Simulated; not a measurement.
In doubt: masses and optical values from hybrid runs of this build are listed as unsure, which bears on the screening that GW takes from such a start.

Rows from a G0W0 calculation on SnS2 (P6_3mc) (G0W0 on HSE06, plane waves, PAW; PAW set soft_1; 6×6×2 mesh, 497 empty bands, screening to 132 eV, PAW set soft_1 files), in eV. Spin-orbit coupling is left out.

```
row                       k  band  start       Σx  Σc at the solution      Vxc
  A  (0.000, -0.500, 0.000)    c2  7.576  -10.251              -3.438  -13.886
  B   (0.000, 0.167, 0.000)    v1  5.025  -18.324               1.636  -16.450
  C  (0.000, -0.500, 0.000)    v1  4.803  -18.280               1.724  -16.308
  D   (0.000, 0.167, 0.000)    c2  8.952  -11.303              -3.752  -15.275
  E  (0.000, -0.500, 0.000)    c1  7.269  -10.014              -3.323  -13.514
  F   (0.000, 0.167, 0.000)    c1  8.835  -11.468              -3.703  -15.386
```

**Question.** Work out each quasiparticle level and how far it moved.

The quasiparticle equation reads E = start + Σx + Σc(E) − Vxc.

| row | E (eV) | shift (eV) |
| --- | --- | --- |
| A | 7.773 | +0.197 |
| B | 4.787 | −0.238 |
| C | 4.555 | −0.248 |
| D | 9.172 | +0.220 |
| E | 7.445 | +0.177 |
| F | 9.049 | +0.214 |

The gap over the computed points goes from 2.24 eV to 2.66 eV.

Limits: not at the basis limit; no spin-orbit coupling.

Run time: 65 s on 1 × NVIDIA H100 80GB HBM3 (shared by up to 3 runs) with 4 threads of AMD EPYC 7R13 (Zen 3), shared host (G0W0, HSE06, SnS2, 6 atoms, k-mesh 6×6×2, cutoff 420 eV, 497 empty bands, screening cutoff 132 eV, contour deformation).

[Paths, hosts, dates, memory and timing lines, banners, echoed tables and standing remarks are left out of the program output.]

[Logs are printed without paths, hosts, clocks, repeated set-up lines and the standing remarks that a program may print on its own settings, such as how far it seeks lower states.]

[Runs of the session that timed out or met a known fault of the program may be left out.]

[Cells called generated may have been cut or substituted from an entry of the Crystallography Open Database or the Materials Project.]

[Hosts, paths, dates, database ids (printed as entryN), source tags and the programs' standing remarks are cut or masked in the printed files.]
